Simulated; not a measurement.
# Bands by layer and vacuum level of monolayer T-ZrS2, strain +5 %, part 2 of 2

Wanted: the bands by layer, the work function or ionisation potential, and valence spectra of monolayer T-ZrS2, strain +5 %.

DFT, PBEsol, plane-wave PAW, scalar-relativistic; PAW set soft_1.

So far, gap on the k-mesh (eV): step 2 (relaxing the atoms) 1.56.

### 3. Bands by layer

The main run: bands along the zone's path, the projected DOS and the planar potential.

File input.yaml:

```yaml
crystal:
  lattice:
    - [3.8114989929, -3.0e-10, 0.0]
    - [-1.9057494962, 3.3008549545, 0.0]
    - [0.0, 0.0, 17.91564]
  atoms:
    - { symbol: S, position: [0.3333333333, 0.6666666667, 0.5756720863] }
    - { symbol: Zr, position: [0.0, 0.0, 0.5] }
    - { symbol: S, position: [0.6666666667, 0.3333333333, 0.4243279137] }
kpoints:
  mp_grid: { grid: [12, 12, 1] }
scf:
  occupations: { method: fermi_dirac, width: 0.02 }
  n_extra_bands: 8
hamiltonian:
  xc: pbesol
  pseudopotentials: { kind: paw, paw: { folder: soft_1 }, xc_functional: pbe }
output:
  forces: true
  write_potential: true
  volumetric_format: []
  dos:
    projected: true
    de: 0.05
    e_range: [-30, 12]
    method: { smearing: { sigma: 0.12, scheme: gaussian } }
  eigenstates:
    kpoints:
      - [0.33333333, 0.33333333, 0.0]
      - [0.31666667, 0.31666667, 0.0]
      - [0.3, 0.3, 0.0]
      - [0.28333333, 0.28333333, 0.0]
      - [0.26666667, 0.26666667, 0.0]
      - [0.25, 0.25, 0.0]
      # [... 40 more points ...]
      - [0.36666667, 0.26666667, 0.0]
      - [0.35, 0.3, 0.0]
    e_range: [-8.0, 6.0]
    unfold:
      supercell_matrix: [[1, 0, 0], [0, 1, 0], [0, 0, 1]]
      layers:
        axis: 3
        edges: [0.201059, 0.443245, 0.46651, 0.53349, 0.556754, 0.798941]
```

Run with:

```
$ dft run input.yaml --threads 4 --pin off --max-ram 11264MiB --backend cpu --events-out ev --progress --plain --runs-dir out
```

Numbers of over 12 decimals in the logs are rounded to 6 here.

The log of the run:

```text
[...]
Crystal: 3 atoms, lattice volume = 225.400 Å³
Basis set: ecut = 420 eV, 4415 PW (Γ), exchange–correlation on 54×54×240 points (8 copies of the dense FFT grid, shifted against one another)
Bands: 20, of which v1, the nominal top of the filled ones, is band 12 counted from 1 (11 counted from 0)
Symmetry: 12 space group operations
[...]
k-points: 19 of 144
[...]
SCF iter   1: F=—  HF=-5903.912746 eV  |F-HF|=—  |Δ(HF+E_count)|=         —  Δρ=2.83e-2  dr2=3.08e0  ethr=3.10e-3  ⟨swp⟩=10.3  Hψ=2907  notcnv=0
[...]
SCF iter  10: F=-5902.991928 eV  HF=-5902.991928 eV  |F-HF|=2.02e-9  |Δ(HF+E_count)|=   1.59e-8  Δρ=6.99e-7  dr2=2.46e-9  ethr=4.17e-10  ⟨swp⟩=21.2  Hψ=3405  notcnv=0
SCF 1 converged in 10 iterations: F = -5902.991928 eV  dr2 = 2.46e-9
[...]
NSCF: frozen V_eff on 48 k-points
SCF converged after 10 iterations
Free energy (F): -5902.991928 eV
[...]
Internal energy: -5902.991928 eV  (E = F + TS)
E sigma→0 (E₀):  -5902.991928 eV
Fermi energy:    -1.808629 eV
[...]
--- Forces (eV/Å), atoms counted from 1 ---
  atom   1  S     -0.00000000     0.00000000     0.03229025
  atom   2  Zr     0.00000000     0.00000000     0.00000000
  atom   3  S      0.00000000    -0.00000000    -0.03229025
  max |Σ_I F_I| component: 1.85e-17 eV/Å
--- Band table (eV; the first three rows and the last of 19) ---
  k-point 0: bands = [... 8 lower, -5.3440, -3.0409, -2.5939, -2.5939, -0.9324, -0.9324, 0.3109, 2.9198, ... 4 higher]
  k-point 1: bands = [... 8 lower, -5.2970, -3.0306, -2.8934, -2.7824, -0.8326, -0.7015, 0.4010, 2.4553, ... 4 higher]
  k-point 2: bands = [... 8 lower, -5.1726, -3.8344, -3.1357, -2.6822, -0.7908, -0.2451, 0.5900, 1.9903, ... 4 higher]
  k-point 18: bands = [... 8 lower, -5.5324, -4.0299, -4.0299, -3.8364, -0.4839, 0.5911, 0.5911, 2.6412, ... 4 higher]
```

Wall time 2.9 s (4 threads of Intel Xeon Platinum 8375C at 2.90GHz (Ice Lake), shared host); peak memory 0.57 GiB.

This step gave:

* free energy: -5902.9919 eV
* Fermi energy: -1.809 eV
* gap on the k-mesh: 1.566 eV
* zero of energy: valence-band maximum
* share of occupied states in no projected shell: 0.006 of the occupied states in the window
* ionisation potential, upper face: 6.649 eV
* upper vacuum level less the lowest empty level (Kohn–Sham affinity): 5.082 eV
* ionisation potential, lower face: 6.649 eV

A(k,E), total over k along the path and E. Zero: valence-band maximum.

Ten even steps from '_' (0.0 eV⁻¹) to '@' (5.0 eV⁻¹), each cell a mean:
```
____::------++**==--..______..::------..____________________
____________________________________________________________
__________..::....________________........__________________
******++++::....::--------------------==++********++++******
____..::--====--..______________::::..______________________
::::::......::--==****==--==++**--::......______..::::--::::
______________________::==--..______..::::::----::__________
____________________________________________________________
________________________..__________________________________
________..::------==##%%%%@@%%**--------..__________________
____::::..____..--==::__..__..--------::====++==------..____
%%**::____::--::::..__________..--____..::::::::------==**%%
..::++++**==----__________________----------======++##==::..
__..------------::::..______..::::--======++******::..::::__
@@**====++++****####****####**##****++--::..______::----**@@
__::::::..__________::::::::::______..::::..________..--::__
__________________________________________::------::..______
____________________________________________________________
____________________________________________________________
____________________________________________________________
____________________________________________________________
____________________________________________________________
```
Columns: k along the path (Å⁻¹) from 0 to 2.60; rows upwards: E (eV) from -6.92 to 4.89.

A(k,E), top over k along the path and E. Zero: valence-band maximum.

Values in eV⁻¹, 12 rows by 16 columns, each cell a mean:
```
0.02 0.15 0.21 0.34 0.31 0.15 0.02 0.07 0.22 0.22 0.08 0.01 0.01 0.01 0.02 0.02
0.21 0.14 0.08 0.12 0.19 0.18 0.08 0.13 0.21 0.19 0.16 0.12 0.09 0.09 0.14 0.21
0.11 0.19 0.29 0.32 0.26 0.14 0.21 0.16 0.15 0.11 0.06 0.02 0.02 0.03 0.14 0.11
0.02 0.01 0.01 0.02 0.03 0.17 0.20 0.19 0.16 0.16 0.20 0.20 0.24 0.19 0.04 0.02
0.01 0.01 0.02 0.09 0.15 0.06 0.31 0.13 0.08 0.11 0.02 0.01 0.01 0.01 0.01 0.01
0.06 0.26 0.29 0.26 0.47 0.82 0.69 0.82 0.68 0.52 0.53 0.49 0.45 0.29 0.24 0.06
0.79 0.60 0.56 0.55 0.34 0.04 0.02 0.02 0.23 0.30 0.32 0.47 0.52 0.69 0.75 0.80
0.49 0.48 0.46 0.59 0.51 0.40 0.42 0.40 0.42 0.56 0.66 0.53 0.59 0.49 0.47 0.53
0.41 0.37 0.35 0.17 0.19 0.27 0.23 0.26 0.25 0.23 0.23 0.24 0.22 0.23 0.29 0.37
0.01 0.01 0.01 0.01 0.01 0.01 0.01 0.01 0.01 0.01 0.01 0.02 0.09 0.04 0.01 0.01
0.00 0.00 0.00 0.00 0.00 0.00 0.00 0.00 0.00 0.00 0.00 0.00 0.00 0.00 0.00 0.00
0.00 0.00 0.00 0.00 0.00 0.00 0.00 0.00 0.00 0.00 0.00 0.00 0.00 0.00 0.00 0.00
```
Columns: k along the path (Å⁻¹) from 0 to 2.60; rows upwards: E (eV) from -6.92 to 4.89.

A(k,E), middle over k along the path and E. Zero: valence-band maximum.

Ten even steps from '0' (0.00 eV⁻¹) to '9' (2.36 eV⁻¹), each cell a mean:
```
002222453210001223310000000000
000000000000000000000000000000
000001210000000001111100000000
888763112211111122368899988888
001233431000000033100000000000
222111334674345632110000022322
000000000003431000111122100000
000000000000000000000000000000
000000000000000000000000000000
000000111122122211110000000000
000000001100000011101121111000
331000100000000000000000111233
012221110000000000111122223210
001112221100000112221222200100
432223345555555544311000001124
001100000012222000111000000110
000000000000000000000111110000
000000000000000000000000000000
000000000000000000000000000000
000000000000000000000000000000
000000000000000000000000000000
000000000000000000000000000000
```
Columns: k along the path (Å⁻¹) from 0 to 2.60; rows upwards: E (eV) from -6.92 to 4.89.

Peaks of A(k,E) at the labelled points: for each region the eleven nearest the zero at most, each over 6 % of that point's highest, and the highest may be left out; weight and spread sum the levels within three half widths or 0.3 eV, so near peaks share levels. Peaks of the spectral function, the first 40 of 58 rows:

```tsv
point	weight on	E (eV)	A (1/eV)	weight near the peak	rms spread of levels (eV)
K	total	-2.99	15.54	3	0.028
K	total	-1.43	13.15	3	0.091
K	total	-1.23	6.975	3	0.091
K	total	2.11	6.347	1	0
K	total	3.19	12.76	2	0
K	top	-2.99	4.435	0.878	0.028
K	top	-1.43	3.632	0.932	0.095
K	top	-1.23	2.612	0.932	0.095
K	top	2.11	0.775	0.122	0
K	top	3.19	1.38	0.216	0
K	middle	-2.99	3.14	0.573	0.025
K	middle	-1.43	3.852	0.664	0.057
K	middle	-1.25	0.654	0.664	0.057
K	middle	2.11	3.171	0.5	0
K	middle	3.19	7.654	1.201	0
Γ	total	-3.29	6.474	1	0
Γ	total	-2.75	12.69	2	0
Γ	total	-0.45	6.388	1	0
Γ	total	0.01	12.69	2	0
Γ	total	1.67	12.69	2	0
Γ	total	2.91	6.402	1	0
Γ	top	-3.29	1.652	0.256	0
Γ	top	-2.75	2.598	0.409	0
Γ	top	-0.45	1.81	0.281	0
Γ	top	0.01	4.7	0.742	0
Γ	top	1.67	1.2	0.188	0
Γ	top	2.91	1.622	0.254	0
Γ	middle	-3.29	2.353	0.364	0
Γ	middle	-2.75	4.464	0.704	0
Γ	middle	-0.45	1.325	0.21	0
Γ	middle	0.01	0.837	0.129	0
Γ	middle	1.67	6.765	1.068	0
Γ	middle	2.91	1.518	0.236	0
M	total	-3.95	6.269	1	0
M	total	-2.45	6.934	2	0.085
M	total	-2.29	6.827	2	0.085
M	total	-1.77	6.299	1	0
M	total	-1.01	6.739	2	0.1
M	total	-0.81	6.752	2	0.1
M	total	1.57	6.388	1	0
```

The DOS has structure finer than the step of the table below, so its rows give means over 1 eV, whole bins alone (the curve runs from -28.7 to 6.06 eV). Peaks (eV: height): total -26.8: 22.9, -11.0: 7.73, -2.8: 5.85, 3.2: 7.75; S 3p -2.8: 4.08, -1.7: 3.61, -0.9: 2.82, -0.1: 2.63; S 3s -11.0: 6.67; Zr 4d -2.9: 1.44, 2.1: 2.81, 3.2: 6.40, 5.1: 2.13; Zr 5s -11.4: 0.312, -3.3: 0.180, -2.8: 0.157, 3.2: 0.154.

* holds the states left over by the projection beside any projected weight of its own. Table of DOS by E, zero at the valence-band maximum; means over each step; values in states/eV/cell:

```tsv
E (eV)	total	S 3p	S 3s	Zr 4d	Zr 5s	Zr 5p*	Zr 4p
-28	0	0	0	0	0	0	0
-27	5.98	0.0785	0.0247	0.00508	0.00616	0	5.87
-26	0.0168	1.8e-4	1.3e-5	8.9e-6	7.6e-6	0	0.0166
-25	0	0	0	0	0	0	0
-24	0	0	0	0	0	0	0
-23	0	0	0	0	0	0	0
-22	0	0	0	0	0	0	0
-21	0	0	0	0	0	0	0
-20	0	0	0	0	0	0	0
-19	0	0	0	0	0	0	0
-18	0	0	0	0	0	0	0
-17	0	0	0	0	0	0	0
-16	0	0	0	0	0	0	0
-15	0	0	0	0	0	0	0
-14	0	0	0	0	0	0	0
-13	0	0	0	0	1.7e-6	0	0
-12	0.646	0.00971	0.437	0.0120	0.182	0.00537	0
-11	3.35	0.0205	2.83	0.354	0.115	0.0384	0
-10	2.5e-5	0	2.4e-5	0	0	0	0
-9	0	0	0	0	0	0	0
-8	0	0	0	0	0	0	0
-7	0	0	0	0	0	0	0
-6	0	0	0	0	0	0	0
-5	0	0	0	0	0	0	0
-4	0.637	0.403	0.0114	0.147	0.0689	0.00715	0
-3	3.81	2.60	0.0860	0.943	0.121	0.0623	0
-2	3.67	2.64	0.0637	0.862	0.0479	0.0583	0
-1	2.63	2.25	0.0341	0.283	0.0111	0.0531	0
0	1.25	1.19	0.00469	0.0407	0.00183	0.0165	0
1	0.0407	0.00721	0.00105	0.0299	0.00123	0.00127	0
2	2.36	0.373	0.0261	1.84	0.0401	0.0752	0
3	3.56	0.583	0.00637	2.84	0.0470	0.0819	0
4	0.138	0.0325	0.00686	0.0829	6.5e-4	0.0149	0
5	2.78	0.838	0.128	1.45	0.00963	0.356	0
```

Sums over each group's atoms; a table of it gives point samples, which can step over narrow peaks. Table of DOS of the group by E, zero at the valence-band maximum; values in states/eV:

```tsv
E (eV)	layer 1: S 3p	layer 3: S 3p	layer 2: Zr 4d	layer 1: S 3s	layer 3: S 3s	layer 2: Zr 5s	layer 2: Zr 4p
-14	0	0	0	0	0	0	0
-12	0.00495	0.00495	0.00559	0.218	0.218	0.232	0
-10	0	0	0	0	0	0	0
-8	0	0	0	0	0	0	0
-6	0	0	0	0	0	0	0
-4	0.159	0.159	0.121	0.00361	0.00361	0.0598	0
-2	1.15	1.15	0.713	0.0215	0.0215	0.0488	0
0	0.776	0.776	0.0231	0.00106	0.00106	6.6e-4	0
2	0.245	0.245	2.60	0.0163	0.0163	0.0539	0
4	0	0	0	0	0	0	0
```

Simulated valence spectra by photon energy, shown to 13 eV, since a deeper line would dwarf them at some energies; the 100 % can be that line's tail at the edge; this run's widths, added to any smearing of the DOS itself: Gaussian 0.6 eV, Lorentzian 0.1 eV. Intensity against binding energy, zero at the valence-band maximum; values in % of the maximum within 13 eV:

```tsv
binding energy (eV)	21.2 eV	40.8 eV	400 eV	1486.7 eV	9251.7 eV
-1.0	0.700	0.701	0.816	0.364	0.101
-0.5	2.85	2.74	3.80	1.58	0.360
0.0	18.0	17.1	24.5	10.1	2.18
0.5	34.6	33.3	43.1	18.1	4.09
1.0	46.6	45.5	52.7	22.8	5.46
1.5	66.4	66.1	65.8	30.0	7.89
2.0	80.2	79.7	72.3	33.3	8.33
2.5	92.9	92.5	80.1	37.3	9.40
3.0	92.6	92.8	81.4	38.5	11.0
3.5	45.0	45.4	40.2	19.4	6.79
4.0	14.9	15.0	13.3	6.46	2.50
4.5	2.27	2.33	2.07	1.02	0.389
5.0	0.763	0.814	0.743	0.381	0.156
5.5	0.472	0.529	0.490	0.266	0.124
6.0	0.330	0.396	0.373	0.216	0.117
6.5	0.246	0.325	0.311	0.195	0.121
7.0	0.192	0.287	0.281	0.192	0.135
7.5	0.154	0.273	0.275	0.205	0.159
8.0	0.127	0.282	0.294	0.238	0.201
8.5	0.106	0.322	0.347	0.302	0.272
9.0	0.0904	0.416	0.466	0.430	0.406
9.5	0.0779	0.652	0.756	0.730	0.713
10.0	-	1.65	1.99	1.99	1.98
10.5	-	18.3	22.8	23.0	23.2
11.0	-	80.2	96.2	96.3	96.3
11.5	-	46.2	55.5	55.8	57.5
12.0	-	11.1	15.0	15.9	18.0
12.5	-	2.04	2.72	2.87	3.25
```

Maxima picked by a test of local sharpness, so broad peaks and shoulders can be missing; peaks within 0.45 eV of a curve's cut are left out. Valence peaks, by row:

```tsv
photon energy (eV)	binding energy (eV)	height (% of the maximum within 13 eV)	main shell	its share (%)
21.2	2.765	100	Zr 4d	64.94
40.8	26.81	604.6	Zr 4p	99.65
40.8	11.06	83.86	S 3s	68.47
40.8	2.815	100	Zr 4d	65.35
400	26.81	329.1	Zr 4p	99.12
400	11.06	100	S 3s	86.41
400	2.815	87.63	S 3p	60.42
400	1.815	73.73	S 3p	66.04
1487	26.81	507.3	Zr 4p	99.65
1487	11.06	100	S 3s	92.24
1487	2.815	41.16	S 3p	50.98
1487	1.815	33.88	S 3p	56.97
9252	26.81	496.9	Zr 4p	99.75
9252	11.06	100	S 3s	96.75
9252	2.865	11.33	S 3p	36.73
9252	1.765	8.754	S 3p	44.27
```

From the valence-band maximum. Table of planar mean, electrostatic potential by z:

```tsv
z (Å)	planar mean, electrostatic potential (eV)
0	6.65
1	6.65
2	6.65
3	6.65
4	6.65
5	6.64
6	6.41
7	1.01
8	-5.90
9	-10.9
10	-5.71
11	2.17
12	6.46
13	6.64
14	6.65
15	6.65
16	6.65
17	6.65
```

The intensity has structure finer than the step of the table below, so its rows give means over 1 eV, whole bins alone (the curve runs from -28.7 to 1.46 eV). Peaks (eV: height): S K-beta -2.6: 99.9; S K-beta, E along x -2.6: 112; S K-beta, E along y -2.6: 112; S K-beta, E along z -1.7: 111, -0.4: 99.4; S L2,3 -11.0: 99.5.

Shapes are the site's partial DOS without matrix elements, which overweights lines from ligand s bands. Intensity against emission energy less the core level's binding energy, zero at the valence-band maximum; means over each step; values in % of the unpolarised maximum:

```tsv
emission energy less the core level's binding energy (eV)	S K-beta	S K-beta, E along x	S K-beta, E along y	S K-beta, E along z	S L2,3	Zr L-beta2
-28	0.356	0.373	0.373	0.322	0.0126	0.326
-27	1.98	2.14	2.14	1.66	0.579	0.514
-26	0.742	0.831	0.831	0.564	0.0597	0.425
-25	0.173	0.185	0.185	0.150	0.00580	0.331
-24	0.116	0.120	0.120	0.107	0.00530	0.329
-23	0.104	0.107	0.107	0.0994	0.00577	0.354
-22	0.104	0.106	0.106	0.101	0.00666	0.394
-21	0.110	0.111	0.111	0.108	0.00796	0.447
-20	0.119	0.120	0.120	0.117	0.00978	0.517
-19	0.132	0.132	0.132	0.130	0.0124	0.608
-18	0.147	0.148	0.148	0.146	0.0163	0.733
-17	0.167	0.168	0.168	0.166	0.0224	0.911
-16	0.192	0.192	0.192	0.192	0.0328	1.18
-15	0.225	0.224	0.224	0.227	0.0530	1.65
-14	0.272	0.267	0.267	0.281	0.102	2.59
-13	0.365	0.337	0.337	0.419	0.396	5.10
-12	0.763	0.577	0.577	1.13	15.2	13.6
-11	1.04	0.813	0.813	1.49	66.9	22.1
-10	0.683	0.655	0.655	0.740	2.33	11.1
-9	0.786	0.801	0.801	0.757	0.183	5.57
-8	1.07	1.11	1.11	0.994	0.0798	4.78
-7	1.59	1.66	1.66	1.44	0.0463	5.78
-6	2.68	2.85	2.85	2.34	0.0323	8.88
-5	6.06	6.66	6.66	4.87	0.0302	17.7
-4	28.1	32.1	32.1	20.3	0.399	45.5
-3	86.1	94.4	94.4	69.5	2.09	89.3
-2	97.2	98.3	98.3	95.1	1.62	90.1
-1	87.1	84.8	84.8	91.7	0.986	54.2
0	48.2	36.5	36.5	71.5	0.155	24.0
```

Table of broadened DOS, unweighted empty DOS by E, zero at the valence-band maximum; read off at these points:

```tsv
E (eV)	broadened DOS, unweighted empty DOS (states/eV/cell)
-0.94	0
-0.74	0
-0.64	0
-0.44	0
-0.24	0
-0.04	0
0.06	0
0.26	0
0.46	4.8e-5
0.66	9.1e-4
0.76	0.00330
0.96	0.0298
1.16	0.168
1.26	0.336
1.46	0.970
1.66	1.88
1.86	2.58
1.96	2.69
2.16	2.43
2.36	1.91
2.56	1.85
2.66	2.16
2.86	3.37
3.06	4.40
3.16	4.41
3.26	4.01
3.36	3.29
3.56	1.60
3.76	0.504
3.86	0.253
4.06	0.156
4.26	0.460
4.46	1.13
4.56	1.55
4.76	2.34
4.96	2.87
5.16	3.00
5.26	2.95
5.46	2.70
```

Recipe: projected DOS times atomic cross section and asymmetry factor (unpolarised light, 54.7° from the beam), occupied states only, Fermi edge at 300 K, a Lorentzian width of 0.1 eV growing by 0 eV per eV of binding energy, and a resolution of 0.6 eV. Each atom is damped by exp[−depth/(λ cos θ)], θ = 30° from the normal, λ from the universal curve. Curves are cut 10 eV under the photon energy, above any shell that the free atom's threshold puts out of reach, or at the lower edge of the window: 10 eV at 21.2 eV, 28.8 eV at 40.8 eV, 28.8 eV at 400 eV, 28.8 eV at 1486.7 eV and 28.8 eV at 9251.7 eV. A star in tables and legends marks shells that hold the states left over by the projection (0.6 % of the filled ones), a stand-in for orbitals that the files don't project on. Matrix elements of the solid and inelastic losses aren't modelled, nor non-dipole terms, which matter above 3 keV.

Share of each shell in the spectrum's area (%), by photon energy:

```tsv
shell	21.2 eV	40.8 eV	400 eV	1486.7 eV	9251.7 eV
S 3s	0.0	7.6	15.3	16.1	19.8
S 3p	43.9	13.0	28.2	11.0	2.6
Zr 5s	0.0	0.2	0.4	0.6	1.7
Zr 4p	0.0	58.7	42.6	65.2	74.5
Zr 4d	56.0	20.5	13.4	7.0	1.3
```

Regions along c: top from 10.0 to 14.3 Å, middle from 8.4 to 9.6 Å.

States with weight above 0.08 nearest the zero at K of the zone, within the window kept, -4.0 to 4.9 eV (levels that the program groups as degenerate share a row):

```tsv
E (eV)	weight, total	weight, top	weight, middle
-3.00	2.00	0.55	0.43
-2.94	1.00	0.32	0.14
-1.44	2.00	0.55	0.60
-1.24	1.00	0.39	0.06
2.11	1.00	0.12	0.50
3.19	2.00	0.22	1.20
```

States with weight above 0.08 nearest the zero at Γ of the zone, within the window kept, -4.0 to 4.9 eV (levels that the program groups as degenerate share a row):

```tsv
E (eV)	weight, total	weight, top	weight, middle
-3.29	1.00	0.26	0.36
-2.75	2.00	0.41	0.70
-0.45	1.00	0.28	0.21
0.00	2.00	0.74	0.13
1.66	2.00	0.19	1.07
2.90	1.00	0.25	0.24
```

States with weight above 0.08 nearest the zero at M of the zone, within the window kept, -4.0 to 4.9 eV (levels that the program groups as degenerate share a row):

```tsv
E (eV)	weight, total	weight, top	weight, middle
-3.96	1.00	0.27	0.24
-2.46	1.00	0.33	0.17
-2.29	1.00	0.27	0.20
-1.76	1.00	0.28	0.29
-1.01	1.00	0.33	0.13
-0.81	1.00	0.32	0.20
1.57	1.00	0.22	0.32
3.09	1.00	0.03	0.80
3.16	1.00	0.06	0.65
```

The largest force component on a free atom is 0.032 eV/Å, a little over the usual target of 0.03 eV/Å.

### 4. Results

```yaml
ionisation_potential: 6.65 eV
electron_affinity_kohn_sham: 5.08 eV
```

What this shows: The valence top of monolayer T-ZrS2, strain +5 % lies 6.65 eV below the vacuum and the lowest empty level 5.08 eV. The gap on the path is indirect, from Γ to M. At 21.2 eV the valence spectrum has its highest listed peak within 9.55 eV at 2.8 eV (Zr 4d). At 1486.7 eV the valence spectrum has its highest listed peaks within 13 eV at 1.8 eV (S 3p), 2.8 eV (S 3p) and 11.1 eV (S 3s), and the deeper Zr 4p line at 26.8 eV is higher still (without the spin–orbit splitting that a measurement shows). The shell named is the one with most of the intensity, cross sections included, not always the one with most states there. The strain counts from the parent's lattice, not from this functional's own. The affinity uses the Kohn–Sham gap, which is too small, so the true affinity is lower and the true ionisation potential usually higher.

[Logs are printed without paths, hosts, clocks, repeated set-up lines and the standing remarks that a program may print on its own settings, such as how far it seeks lower states.]

[Hosts, paths, dates, database ids (printed as entryN), source tags and the programs' standing remarks are cut or masked in the printed files.]

[Maps of the electrostatic potential energy from the program leave out the sawtooth potential of an applied field or a dipole correction, so their vacuum need not be flat; work functions include it.]
